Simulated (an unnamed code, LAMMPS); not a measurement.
## Amorphous 32Ga2O3-68GeO2 (mol %) (69 atoms): a reference run and its variants

Density of this cell: 3.75 g/cm³. The cell holds 69 atoms: 12 Ga, 13 Ge and 44 O. Its edges and angles: a = 10.328 Å, b = 10.328 Å, c = 10.328 Å, α = 90.0°, β = 90.0°, γ = 90.0°. 69 atoms (12 Fe, 13 Ge, 44 O) placed at random at 3.56 g/cm³, melted at 5000 K for 10 ps at fixed volume with the Morse and Coulomb pair potential with partial charges (Pedone, Malavasi, Menziani, Cormack and Segre, J. Phys. Chem. B 110, 11780 (2006)). Quenched from 5000 K to 300 K at 20 K/ps and fixed volume, held 5 ps, then minimised at fixed cell. Then Fe was replaced by Ga and the cell scaled by 1.006 (the potential has no terms for the new elements, so the cell is a start for a DFT relaxation).

Geometry: as in the input.

Reference run: Kohn-Sham DFT, PBE, PAW (set soft_2), plane waves (unnamed code), cutoff 420 eV, Γ point, gaussian smearing of 0.025 eV.

* r.m.s. force component: 0.7996 eV/Å
* pressure: -0.2443 GPa
* gap (highest filled to lowest empty level): 0.2177 eV
* SCF cycles: 9
* time: 16 s on 4 threads of Arm Neoverse V2, shared host

Variants, in no order:
A. scf.occupations.method = "methfessel_paxton" and scf.occupations.width = 0.2
B. functional r2SCAN (500 eV)
C. functional PBEsol

In doubt: the hybrid run may have settled on a false gap or state (in some of the runs), so the values of those runs are not to be relied on.

**Question.** Rank the variants by how far their forces lie from the reference's, least first.

A, C, B.

```tsv
variant	Δ force, r.m.s. (meV/Å)	share of r.m.s. force (%)
A. scf.occupations.method = "methfessel_paxton" and scf.occupations.width = 0.2	13.8	1.73
C. functional PBEsol	86.5	10.8
B. functional r2SCAN (500 eV)	146	18.2
```

[Logs are printed without paths, hosts, clocks, repeated set-up lines and the standing remarks that a program may print on its own settings, such as how far it seeks lower states.]

[Hosts, paths, dates, database ids (printed as entryN), source tags and the programs' standing remarks are cut or masked in the printed files.]
